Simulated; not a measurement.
## MgRh (Pm-3m): vibrational entropy S against temperature, fitted and tested on a withheld row

System: MgRh (Pm-3m), 1 Mg and 1 Rh in the cell. Cell as run: a = 3.083, b = 3.083, c = 3.083 Å, angles 90.0, 90.0, 90.0°, 2 atoms. From the study “MgRh (Pm-3m): phonons and vibrational spectra”.

Method: DFT PBEsol, scalar-relativistic, plane waves, PAW; PAW set soft_1. Settings shared by all rows: cutoff 420 eV, 16×16×16 k-mesh, 4×4×4 q-mesh, Methfessel-Paxton occupations, smearing width 0.2 eV, PAW set soft 1. The program's warnings: eigensolver not converged. The phonon runs are without spin polarisation, although the cell has an odd electron count. A phonon run warned that its eigensolver left some bands unconverged in a pass. These are harmonic frequencies at zero temperature: anharmonic shifts, linewidths and thermal expansion are left out.

Harmonic thermodynamic functions per atom, from the density of states. Interpolated from a 4×4×4 q mesh.

The table, with one value held back:

| temperature (K) | vibrational entropy S (J/mol-atom/K) |
| --- | --- |
| 0 | 0.00 |
| 50 | 2.78 |
| 100 | 9.39 |
| 200 | 21.31 |
| 300 | ? |
| 400 | 36.79 |
| 500 | 42.12 |
| 600 | 46.54 |
| 700 | 50.31 |
| 800 | 53.58 |
| 900 | 56.49 |
| 1000 | 59.09 |

**Question.** Choose a law, fit it, and give the withheld vibrational entropy S (temperature = 300 K).

**Law.** At high temperature the harmonic entropy is S = 3R [ln(T/θ₀) + 1] + b/T², with kθ₀ the geometric mean of ħω, so S − 3R ln T is a straight line in 1/T² (3R = 24.943 J/(mol K), T in K). Only rows from 300 K up are used. In symbols, S − 3R ln T = c0 + c1 (10⁴/T²), with vibrational entropy S in J/mol-atom/K.

**Fit.** Least squares on 7 rows: the means are 0.026951 for 10⁴/T² and -113.032 for S − 3R ln T; the sums about the means are Sxx = 0.00210642 and Sxy = 0.0222635. So c1 = Sxy/Sxx = 10.5694 and c0 = -113.032 − c1 × 0.026951 = -113.317.

| temperature (K) | 10⁴/T² | S − 3R ln T | computed | fit | computed − fit |
| --- | --- | --- | --- | --- | --- |
| 400 | 0.0625 | -112.6575 | 36.79 | 36.791 | -0.001 |
| 500 | 0.04 | -112.8935 | 42.12 | 42.119 | 0.001 |
| 600 | 0.027778 | -113.0212 | 46.54 | 46.538 | 0.002 |
| 700 | 0.020408 | -113.0962 | 50.31 | 50.305 | 0.005 |
| 800 | 0.015625 | -113.1569 | 53.58 | 53.585 | -0.005 |
| 900 | 0.012346 | -113.1849 | 56.49 | 56.488 | 0.002 |
| 1000 | 0.01 | -113.2129 | 59.09 | 59.092 | -0.002 |

The intercept is 3R (1 − ln θ₀), so θ₀ = exp(1 − c0/3R) = 255 K, or 178 cm⁻¹.

**Prediction.** At temperature = 300 K, 10⁴/T² = 0.11111, the fit gives S − 3R ln T = -112.1426, so the law predicts 30.129 J/mol-atom/K. The computed value is 30.11 J/mol-atom/K, 0.019 below the prediction (0.1 % of it). The row lies beyond the fitted rows, so this is an extrapolation.

So the prediction fails: the law follows the fitted rows but not this one.

Run time: 8.5 min on 4 threads of Arm Neoverse V1, shared host (DFPT phonons, PBEsol, MgRh, 2 atoms, k-mesh 16×16×16, cutoff 420 eV, q-mesh 4×4×4).

[Hosts, paths, dates, database ids (printed as entryN), source tags and the programs' standing remarks are cut or masked in the printed files.]
